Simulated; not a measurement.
# Angle-resolved view of monolayer H-MoTe2, part 2 of 3

Wanted: the bands by layer, the work function or ionisation potential, and valence spectra of monolayer H-MoTe2.

Measurements to set the runs against:
- Band energy, valence band maximum at K minus valence band top at Gamma: 0.615 eV (ARPES (He I, 21.2 eV); pristine exfoliated monolayer, measured at 30-40 K). “Direct Measurement of the Electronic Structure and band gap nature of atomic-layer-thick 2H-MoTe2”, 2020, arxiv:2001.05894.
- Spin–orbit splitting, valence band spin splitting at K: 212 meV (ARPES, Gaussian fit of EDC; pristine exfoliated monolayer, measured at 30-40 K). “Direct Measurement of the Electronic Structure and band gap nature of atomic-layer-thick 2H-MoTe2”, 2020, arxiv:2001.05894.

DFT, PBEsol, plane-wave PAW, default files, scalar-relativistic (the session's first sound run).

So far, gap on the k-mesh (eV): step 3 (relaxing the atoms) 1.03.

## Step 4: Layer-resolved bands, DOS and potential (continued)

A(k,E), total over k along the path and E. Zero: valence-band maximum.

Ten even steps from '_' (0.0 eV⁻¹) to '@' (4.6 eV⁻¹), each cell a mean:
```
--------..__________________________....--==++##==::--------
________::::--==----==%%@@%%==--------....::====##==..______
__________________==##%%++%%##==::____..--::______::..______
--++==----::__::==##--______::**++**++::____________::**++--
------++++++####**..____________==--==++====------====..::--
..::----==--==..____________________::------========--==::..
::..____________________________________________________..::
..________________________________________________________..
::--------..__..::--------------::________..----==--------::
________::******++====**%%**++==++**++####++==----__________
__..--==--__::--==++--::--::==++**++++====--::::--==::::..__
--::..__..==..::--==%%@@@@@@@@==..::----..........::--::::--
______::--..--==++++::______..++++..__..------------::::____
****####==--==++--______________::**::____________..--++##**
..----::==##--..__________________..++##====--------==----..
--..__::--..::______________________....--..____________..--
######====::..::--::__________..::--::--..::------------**##
____..____________..----------::________..--..____..----..__
____________________________________________--==--::________
____________________________________________________________
____________________________________________________________
____________________________________________________________
```
Columns: k along the path (Å⁻¹) from 0 to 2.78; rows upwards: E (eV) from -7.18 to 4.12.

A(k,E), top over k along the path and E. Zero: valence-band maximum.

Values in eV⁻¹, 12 rows by 16 columns, each cell a mean:
```
0.13 0.18 0.20 0.24 0.27 0.23 0.61 0.33 0.26 0.28 0.27 0.38 0.68 0.44 0.18 0.13
0.11 0.04 0.04 0.03 0.24 0.89 0.69 0.90 0.56 0.24 0.20 0.15 0.04 0.16 0.17 0.10
0.25 0.32 0.37 0.51 0.53 0.10 0.02 0.02 0.29 0.43 0.37 0.21 0.11 0.12 0.17 0.23
0.04 0.03 0.05 0.05 0.02 0.01 0.01 0.01 0.01 0.02 0.02 0.02 0.02 0.02 0.03 0.04
0.08 0.10 0.11 0.11 0.25 0.18 0.16 0.15 0.16 0.05 0.03 0.20 0.25 0.17 0.11 0.08
0.08 0.28 0.39 0.44 0.31 0.34 0.34 0.32 0.43 0.59 0.57 0.40 0.31 0.33 0.16 0.07
0.19 0.09 0.28 0.24 0.35 0.37 0.33 0.38 0.32 0.14 0.18 0.23 0.26 0.28 0.31 0.19
0.60 0.77 0.53 0.50 0.20 0.01 0.01 0.01 0.10 0.42 0.22 0.21 0.18 0.29 0.62 0.62
0.45 0.30 0.37 0.23 0.10 0.01 0.01 0.01 0.03 0.19 0.49 0.34 0.13 0.11 0.12 0.41
0.38 0.31 0.12 0.02 0.12 0.22 0.20 0.22 0.18 0.05 0.11 0.31 0.41 0.44 0.45 0.39
0.01 0.01 0.00 0.00 0.00 0.01 0.01 0.01 0.00 0.00 0.00 0.02 0.16 0.07 0.01 0.01
0.00 0.00 0.00 0.00 0.00 0.00 0.00 0.00 0.00 0.00 0.00 0.00 0.00 0.00 0.00 0.00
```
Columns: k along the path (Å⁻¹) from 0 to 2.78; rows upwards: E (eV) from -7.18 to 4.12.

A(k,E), middle over k along the path and E. Zero: valence-band maximum.

Values in eV⁻¹, 12 rows by 16 columns, each cell a mean:
```
0.54 0.57 0.47 0.42 0.35 0.22 0.49 0.28 0.28 0.36 0.38 0.62 1.19 0.87 0.58 0.54
0.79 0.16 0.11 0.08 0.35 0.94 0.58 0.85 0.69 0.46 0.51 0.36 0.10 0.30 0.49 0.78
0.65 1.57 1.74 1.48 1.01 0.13 0.02 0.03 0.48 0.97 1.23 1.40 1.45 1.69 1.17 0.61
0.87 0.32 0.18 0.13 0.03 0.02 0.02 0.02 0.02 0.04 0.06 0.11 0.20 0.17 0.58 0.86
0.76 0.75 0.62 0.42 0.52 0.51 0.50 0.48 0.50 0.17 0.08 0.32 0.32 0.53 0.73 0.78
0.13 0.32 0.36 0.74 0.89 1.09 1.42 1.21 1.20 1.23 1.36 0.96 0.72 0.48 0.23 0.12
0.29 0.11 0.40 0.51 0.92 1.51 1.53 1.56 1.06 0.45 0.52 0.55 0.53 0.44 0.34 0.29
0.54 0.87 0.78 0.80 0.59 0.05 0.03 0.03 0.33 0.78 0.29 0.44 0.44 0.63 0.82 0.57
0.38 0.32 0.49 0.51 0.22 0.03 0.02 0.02 0.06 0.43 0.67 0.26 0.11 0.10 0.12 0.36
0.36 0.29 0.16 0.04 0.27 0.50 0.45 0.48 0.40 0.11 0.17 0.28 0.24 0.28 0.34 0.37
0.01 0.01 0.01 0.01 0.01 0.01 0.02 0.01 0.01 0.01 0.01 0.02 0.12 0.05 0.01 0.01
0.00 0.00 0.00 0.00 0.00 0.00 0.00 0.00 0.00 0.00 0.00 0.00 0.00 0.00 0.00 0.00
```
Columns: k along the path (Å⁻¹) from 0 to 2.78; rows upwards: E (eV) from -7.18 to 4.12.

Peaks of A(k,E) at the labelled points: for each region the eleven nearest the zero at most, each over 6 % of that point's highest, and the highest may be left out; weight and spread sum the levels within three half widths or 0.3 eV, so near peaks share levels. Peaks of the spectral function, the first 40 of 85 rows:

| point | weight on | E (eV) | A (1/eV) | weight near the peak | rms spread of levels (eV) |
| --- | --- | --- | --- | --- | --- |
| K | total | -4.48 | 6.734 | 2 | 0.082 |
| K | total | -4.3 | 6.793 | 2 | 0.082 |
| K | total | -3.76 | 6.293 | 1 | 0 |
| K | total | -2.9 | 8.488 | 2 | 0.037 |
| K | total | -2.86 | 8.514 | 2 | 0.037 |
| K | total | -1.62 | 6.333 | 1 | 0 |
| K | total | 0 | 6.346 | 1 | 0 |
| K | total | 1.04 | 6.355 | 1 | 0 |
| K | total | 2.02 | 6.447 | 1 | 0 |
| K | total | 2.58 | 6.273 | 1 | 0 |
| K | total | 4.12 | 6.251 | 1 | 0 |
| K | top | -4.46 | 1.666 | 0.545 | 0.081 |
| K | top | -4.3 | 2.026 | 0.545 | 0.081 |
| K | top | -3.76 | 1.739 | 0.276 | 0 |
| K | top | -2.84 | 2.881 | 0.622 | 0.036 |
| K | top | -1.62 | 1.545 | 0.244 | 0 |
| K | top | 0 | 0.51 | 0.08 | 0 |
| K | top | 1.04 | 0.18 | 0.027 | 0 |
| K | top | 2.02 | 1.443 | 0.225 | 0 |
| K | top | 2.58 | 0.561 | 0.088 | 0 |
| K | top | 4.12 | 0.848 | 0.135 | 0 |
| K | middle | -4.48 | 1.972 | 0.463 | 0.078 |
| K | middle | -4.32 | 1.168 | 0.463 | 0.078 |
| K | middle | -3.76 | 1.626 | 0.258 | 0 |
| K | middle | -2.92 | 3.132 | 0.538 | 0.025 |
| K | middle | -1.62 | 2.515 | 0.397 | 0 |
| K | middle | 0 | 5.056 | 0.798 | 0 |
| K | middle | 1.04 | 5.293 | 0.835 | 0 |
| K | middle | 2.02 | 3.281 | 0.506 | 0 |
| K | middle | 2.58 | 4.653 | 0.744 | 0 |
| K | middle | 4.12 | 3.575 | 0.573 | 0 |
| Γ | total | -4.94 | 6.208 | 1 | 0 |
| Γ | total | -1.74 | 13.07 | 3 | 0.086 |
| Γ | total | -1.56 | 7.256 | 3 | 0.086 |
| Γ | total | -0.92 | 12.85 | 2 | 0 |
| Γ | total | -0.34 | 6.274 | 1 | 0 |
| Γ | total | 3.1 | 13 | 2 | 0 |
| Γ | total | 3.4 | 12.61 | 2 | 0 |
| Γ | top | -4.94 | 1.376 | 0.222 | 0 |
| Γ | top | -1.74 | 1.043 | 0.461 | 0.085 |

The DOS has structure finer than the step of the table below, so its rows give means over 0.5 eV, whole bins alone (the curve runs from -14.4 to 5.84 eV). Peaks (eV: height): total -3.26: 5.34, -1.36: 5.94, 1.44: 5.21, 2.24: 5.20; Te 5p -4.36: 2.79, -3.26: 3.25, -1.36: 3.29, 3.54: 2.34; Mo 4d -0.46: 2.43, 1.44: 3.61, 1.74: 3.41, 2.24: 2.50; Te 5s -10.66: 2.78, -3.36: 0.377; Mo 5s -11.96: 0.225, -3.36: 0.228, 4.34: 0.405, 4.94: 0.464.

* holds the states left over by the projection beside any projected weight of its own. Table of DOS by E, zero at the valence-band maximum; means over each step; values in states/eV/cell:

| E (eV) | total | Te 5p | Mo 4d | Te 5s | Mo 5s | Mo 5p* | Te 4d |
| --- | --- | --- | --- | --- | --- | --- | --- |
| -13.5 | 0 | 0 | 0 | 0 | 0 | 0 | 0 |
| -13.0 | 0.00221 | 2.6e-5 | 6.1e-6 | 0.00133 | 8.5e-4 | 0 | 3.4e-8 |
| -12.5 | 0.365 | 0.00864 | 0.00178 | 0.224 | 0.130 | 4.7e-4 | 9.3e-6 |
| -12.0 | 0.609 | 0.0287 | 0.00711 | 0.397 | 0.173 | 0.00239 | 3.2e-5 |
| -11.5 | 1.20 | 0.0600 | 0.0308 | 0.966 | 0.136 | 0.00968 | 1.1e-4 |
| -11.0 | 2.12 | 0.113 | 0.129 | 1.75 | 0.108 | 0.0172 | 2.2e-4 |
| -10.5 | 3.02 | 0.0861 | 0.326 | 2.55 | 0.0406 | 0.0184 | 3.1e-4 |
| -10.0 | 0.687 | 0.00525 | 0.106 | 0.575 | 7.3e-5 | 0.00105 | 3.8e-5 |
| -9.5 | 1.2e-5 | 0 | 0 | 1.0e-5 | 0 | 0 | 0 |
| -9.0 | 0 | 0 | 0 | 0 | 0 | 0 | 0 |
| -8.5 | 0 | 0 | 0 | 0 | 0 | 0 | 0 |
| -8.0 | 0 | 0 | 0 | 0 | 0 | 0 | 0 |
| -7.5 | 0 | 0 | 0 | 0 | 0 | 0 | 0 |
| -7.0 | 0 | 0 | 0 | 0 | 0 | 0 | 0 |
| -6.5 | 0 | 0 | 0 | 0 | 0 | 0 | 0 |
| -6.0 | 6.1e-6 | 4.5e-6 | 0 | 0 | 6.7e-7 | 0 | 0 |
| -5.5 | 0.186 | 0.135 | 0.0244 | 0.00380 | 0.0195 | 0.00241 | 5.0e-5 |
| -5.0 | 1.19 | 0.820 | 0.207 | 0.0359 | 0.106 | 0.0163 | 4.9e-4 |
| -4.5 | 3.07 | 2.05 | 0.771 | 0.0756 | 0.123 | 0.0421 | 0.00147 |
| -4.0 | 1.62 | 1.10 | 0.457 | 0.0320 | 0.0135 | 0.0233 | 6.9e-4 |
| -3.5 | 2.68 | 1.68 | 0.649 | 0.190 | 0.112 | 0.0466 | 0.00118 |
| -3.0 | 2.72 | 1.73 | 0.740 | 0.139 | 0.0685 | 0.0461 | 0.00126 |
| -2.5 | 2.86 | 1.54 | 1.23 | 0.0380 | 0.0141 | 0.0352 | 0.00175 |
| -2.0 | 2.33 | 1.21 | 1.03 | 0.0261 | 0.0177 | 0.0427 | 0.00155 |
| -1.5 | 3.88 | 2.11 | 1.59 | 0.104 | 0.0119 | 0.0579 | 0.00152 |
| -1.0 | 2.92 | 1.71 | 1.07 | 0.0497 | 0.0195 | 0.0692 | 0.00121 |
| -0.5 | 3.77 | 1.53 | 2.10 | 0.0397 | 0.0216 | 0.0808 | 0.00149 |
| 0.0 | 0.773 | 0.203 | 0.544 | 0.00189 | 0.00955 | 0.0147 | 2.1e-4 |
| 0.5 | 5.3e-4 | 6.9e-5 | 4.4e-4 | 0 | 1.5e-5 | 6.9e-6 | 9.1e-8 |
| 1.0 | 0.372 | 0.0565 | 0.293 | 7.1e-4 | 0.0170 | 0.00550 | 6.9e-5 |
| 1.5 | 4.12 | 1.06 | 2.83 | 0.0331 | 0.0764 | 0.108 | 0.00115 |
| 2.0 | 3.63 | 1.30 | 2.03 | 0.0994 | 0.0420 | 0.150 | 0.00164 |
| 2.5 | 2.37 | 1.06 | 1.09 | 0.0852 | 0.00696 | 0.131 | 0.00125 |
| 3.0 | 1.42 | 0.800 | 0.489 | 0.0441 | 0.00316 | 0.0807 | 5.1e-4 |
| 3.5 | 3.14 | 1.70 | 1.18 | 0.0926 | 3.8e-4 | 0.158 | 0.00109 |
| 4.0 | 1.17 | 0.469 | 0.416 | 0.0568 | 0.107 | 0.122 | 3.7e-4 |
| 4.5 | 0.896 | 0.0701 | 0.0276 | 0.0155 | 0.263 | 0.519 | 3.6e-4 |
| 5.0 | 1.94 | 0.112 | 0.0454 | 0.0190 | 0.317 | 1.44 | 4.0e-4 |
| 5.5 | 1.71 | 0.0603 | 0.0283 | 0.0218 | 0.162 | 1.43 | 1.8e-4 |

This run's widths, added to any smearing of the DOS itself: Gaussian 0.3 eV, Lorentzian 0.2 eV plus 0.08 an eV of depth. Intensity against binding energy, zero at the valence-band maximum; values in % of the maximum within 13 eV:

| binding energy (eV) | 21.2 eV | 150 eV | 1486.7 eV | 5414.7 eV |
| --- | --- | --- | --- | --- |
| -1 | 3.17 | 3.34 | 3.22 | 2.99 |
| 0 | 35.8 | 36.1 | 31.2 | 21.6 |
| 1 | 82.0 | 81.6 | 83.4 | 78.8 |
| 2 | 67.9 | 67.8 | 67.5 | 61.3 |
| 3 | 61.1 | 63.7 | 69.9 | 76.6 |
| 4 | 43.1 | 43.9 | 49.8 | 55.6 |
| 5 | 25.2 | 26.3 | 31.0 | 36.8 |
| 6 | 4.46 | 5.50 | 6.09 | 7.74 |
| 7 | 1.90 | 3.47 | 3.48 | 5.13 |
| 8 | 1.34 | 4.22 | 3.93 | 6.68 |
| 9 | 1.63 | 8.73 | 7.77 | 14.4 |
| 10 | 5.21 | 36.0 | 31.5 | 59.9 |
| 11 | 5.53 | 53.4 | 47.1 | 92.1 |
| 12 | - | 23.7 | 21.0 | 41.8 |
| 13 | - | 8.00 | 7.12 | 14.0 |
| 14 | - | 3.22 | 2.88 | 5.53 |

Maxima picked by a test of local sharpness, so broad peaks and shoulders can be missing; peaks within 0.45 eV of a curve's cut are left out. Valence peaks, by row:

| photon energy (eV) | binding energy (eV) | height (% of the maximum within 13 eV) | main shell | its share (%) |
| --- | --- | --- | --- | --- |
| 21.2 | 10.48 | 7.394 | Mo 4d | 82.51 |
| 21.2 | 4.335 | 50.88 | Te 5p | 49.95 |
| 21.2 | 2.385 | 71 | Mo 4d | 65.75 |
| 21.2 | 1.335 | 97.74 | Mo 4d | 63.93 |
| 21.2 | 0.5347 | 100 | Mo 4d | 75.23 |
| 150 | 10.63 | 58.8 | Te 5s | 86.82 |
| 150 | 4.335 | 51.43 | Mo 4d | 50.24 |
| 150 | 3.235 | 64.93 | Mo 4d | 50.23 |
| 150 | 2.385 | 71.05 | Mo 4d | 66.85 |
| 150 | 1.335 | 97.94 | Mo 4d | 64.91 |
| 150 | 0.5347 | 100 | Mo 4d | 76.53 |
| 1487 | 10.68 | 51.62 | Te 5s | 87.48 |
| 1487 | 4.335 | 58.85 | Te 5p | 63.48 |
| 1487 | 3.235 | 71.86 | Te 5p | 58.61 |
| 1487 | 2.585 | 72.46 | Te 5p | 53.53 |
| 1487 | 1.335 | 100 | Te 5p | 51.66 |
| 1487 | 0.5847 | 92.12 | Mo 4d | 56.42 |
| 5415 | 10.68 | 100 | Te 5s | 95.23 |
| 5415 | 4.335 | 65.8 | Te 5p | 81.51 |
| 5415 | 3.235 | 81.34 | Te 5p | 74.34 |
| 5415 | 1.335 | 95.07 | Te 5p | 78.02 |
| 5415 | 0.6847 | 75.64 | Te 5p | 75.49 |

From the valence-band maximum. Table of planar mean, electrostatic potential by z:

z (Å), planar mean, electrostatic potential (eV) and a bar from the least value:
```
        0        5.0 ##############################
        1        5.0 ##############################
        2        5.0 ##############################
        3        5.0 ##############################
        4        5.0 ##############################
        5        5.0 ##############################
        6        4.1 ############################
        7       -2.8 ################
        8       -3.6 ###############
        9      -11.8 
       10       -5.8 ###########
       11        0.4 ######################
       12        0.1 #####################
       13        4.7 #############################
       14        5.0 ##############################
       15        5.0 ##############################
       16        5.0 ##############################
       17        5.0 ##############################
       18        5.0 ##############################
```

Shapes are the site's partial DOS without matrix elements, which overweights lines from ligand s bands. Table of intensity, Mo L-beta2 by emission energy less the core level's binding energy, zero at the valence-band maximum; read off at these points:

| emission energy less the core level's binding energy (eV) | intensity, Mo L-beta2 (% of the unpolarised maximum) |
| --- | --- |
| -14.00 | 2.30 |
| -13.50 | 2.75 |
| -13.00 | 3.39 |
| -12.50 | 4.30 |
| -12.00 | 5.59 |
| -11.50 | 7.26 |
| -11.00 | 8.98 |
| -10.50 | 9.87 |
| -10.00 | 9.39 |
| -9.50 | 8.21 |
| -9.00 | 7.32 |
| -8.50 | 7.06 |
| -8.00 | 7.39 |
| -7.50 | 8.31 |
| -7.00 | 9.93 |
| -6.50 | 12.6 |
| -6.00 | 16.9 |
| -5.50 | 23.6 |
| -5.00 | 33.2 |
| -4.50 | 43.7 |
| -4.00 | 52.8 |
| -3.50 | 62.2 |
| -3.00 | 73.1 |
| -2.50 | 83.8 |
| -2.00 | 92.5 |
| -1.50 | 98.6 |
| -1.16 | 100.0 |
| -1.00 | 99.4 |
| -0.50 | 91.0 |
| 0.00 | 68.3 |
| 0.50 | 43.6 |
| 1.00 | 27.8 |

Sums over each group's atoms; left-over states aren't shared out by site. Site centres, by row:

| group | element | shell | occupied states | centre of occupied part (eV) | centre up to the window's top (eV) |
| --- | --- | --- | --- | --- | --- |
| layer 1 | Te | 5s | 1.799 | -10.08 | -9.265 |
| layer 1 | Te | 5p | 4.029 | -2.773 | -1.148 |
| layer 1 | Te | 4d | 0.003395 | -2.9 | -0.9485 |
| layer 2 | Mo | 5s | 0.563 | -7.862 | -2.018 |
| layer 2 | Mo | 4d | 5.511 | -2.441 | -0.3982 |
| layer 3 | Te | 5s | 1.799 | -10.08 | -9.265 |
| layer 3 | Te | 5p | 4.029 | -2.773 | -1.148 |
| layer 3 | Te | 4d | 0.003395 | -2.9 | -0.9485 |

Window up to 5.8 eV. Shell moments, by row:

| element | shell | occupied states an atom | centre of occupied part (eV) | rms width of occupied part (eV) | centre up to the window's top (eV) | rms width up to the window's top (eV) |
| --- | --- | --- | --- | --- | --- | --- |
| Te | 5s | 1.799 | -10.08 | 2.526 | -9.265 | 4.019 |
| Te | 5p | 4.029 | -2.773 | 1.821 | -1.148 | 2.988 |
| Mo | 5s | 0.563 | -7.862 | 4.156 | -2.018 | 6.869 |
| Mo | 5p* | 0.2632 | -3.009 | 2.898 | 3.999 | 2.755 |
| Mo | 4d | 5.511 | -2.441 | 2.367 | -0.3982 | 2.993 |

Recipe: projected DOS times atomic cross section and asymmetry factor (unpolarised light, 90° from the beam), occupied states only, Fermi edge at 77 K, a Lorentzian width of 0.2 eV growing by 0.08 eV per eV of binding energy, and a resolution of 0.3 eV. Each atom is damped by exp[−depth/(λ cos θ)], θ = 60° from the normal, λ from the universal curve. Curves are cut 10 eV under the photon energy, above any shell that the free atom's threshold puts out of reach, or at the lower edge of the window: 11.2 eV at 21.2 eV, 14.4 eV at 150 eV, 14.4 eV at 1486.7 eV and 14.4 eV at 5414.7 eV. A star in tables and legends marks shells that hold the states left over by the projection (1.1 % of the filled ones), a stand-in for orbitals that the files don't project on. Matrix elements of the solid and inelastic losses aren't modelled, nor non-dipole terms, which matter above 3 keV.

Share of each shell in the spectrum's area (%), by photon energy:

| shell | 21.2 eV | 150 eV | 1486.7 eV | 5414.7 eV |
| --- | --- | --- | --- | --- |
| Te 5s | 0.2 | 28.1 | 25.1 | 43.1 |
| Te 5p | 36.7 | 23.3 | 40.2 | 47.0 |
| Mo 5s | 0.0 | 1.2 | 1.0 | 1.6 |
| Mo 4d | 63.0 | 47.2 | 33.3 | 8.0 |

Regions along c: top from 10.6 to 15.1 Å, middle from 8.4 to 10.2 Å.

States with weight above 0.08 nearest the zero at K of the zone, within the window kept, -5.4 to 4.2 eV (levels that the program groups as degenerate share a row):

| E (eV) | weight, total | weight, top | weight, middle |
| --- | --- | --- | --- |
| -4.31 | 1.00 | 0.30 | 0.16 |
| -3.77 | 1.00 | 0.28 | 0.26 |
| -2.92 | 1.00 | 0.24 | 0.47 |
| -2.85 | 1.00 | 0.38 | 0.07 |
| -1.62 | 1.00 | 0.24 | 0.40 |
| 0.00 | 1.00 | 0.08 | 0.80 |
| 1.03 | 1.00 | 0.03 | 0.83 |
| 2.02 | 1.00 | 0.23 | 0.51 |
| 2.57 | 1.00 | 0.09 | 0.74 |
| 4.12 | 1.00 | 0.14 | 0.57 |

States with weight above 0.08 nearest the zero at Γ of the zone, within the window kept, -5.4 to 4.2 eV (levels that the program groups as degenerate share a row):

| E (eV) | weight, total | weight, top | weight, middle |
| --- | --- | --- | --- |
| -4.94 | 1.00 | 0.22 | 0.50 |
| -1.74 | 2.00 | 0.14 | 1.50 |
| -1.56 | 1.00 | 0.32 | 0.18 |
| -0.92 | 2.00 | 0.20 | 1.24 |
| -0.34 | 1.00 | 0.16 | 0.49 |
| 3.09 | 2.00 | 0.61 | 0.49 |
| 3.40 | 2.00 | 0.64 | 0.53 |

States with weight above 0.08 nearest the zero at M of the zone, within the window kept, -5.4 to 4.2 eV (levels that the program groups as degenerate share a row):

| E (eV) | weight, total | weight, top | weight, middle |
| --- | --- | --- | --- |
| -3.32 | 1.00 | 0.21 | 0.52 |
| -2.33 | 1.00 | 0.17 | 0.47 |
| -1.50 | 1.00 | 0.28 | 0.33 |
| -0.70 | 1.00 | 0.13 | 0.59 |
| -0.36 | 1.00 | 0.28 | 0.25 |
| 1.39 | 1.00 | 0.05 | 0.85 |
| 1.75 | 1.00 | 0.06 | 0.80 |
| 3.38 | 1.00 | 0.20 | 0.46 |
| 3.79 | 1.00 | 0.27 | 0.41 |
| 4.00 | 1.00 | 0.26 | 0.39 |

The largest force component on a free atom is 0.052 eV/Å, a little over the usual target of 0.03 eV/Å.

Cost of the run (SCF, states at listed k-points, fields at the nuclei and DOS, PBEsol, Te2Mo, 3 atoms, k-mesh 12×12×1, cutoff 420 eV): 18 s of wall time on 2 threads of Arm Neoverse V2, shared host.

(Part 2 of 3 ends here.)

[Logs are printed without paths, hosts, clocks, repeated set-up lines and the standing remarks that a program may print on its own settings, such as how far it seeks lower states.]

[Hosts, paths, dates, database ids (printed as entryN), source tags and the programs' standing remarks are cut or masked in the printed files.]

[Maps of the electrostatic potential energy from the program leave out the sawtooth potential of an applied field or a dipole correction, so their vacuum need not be flat; work functions include it.]
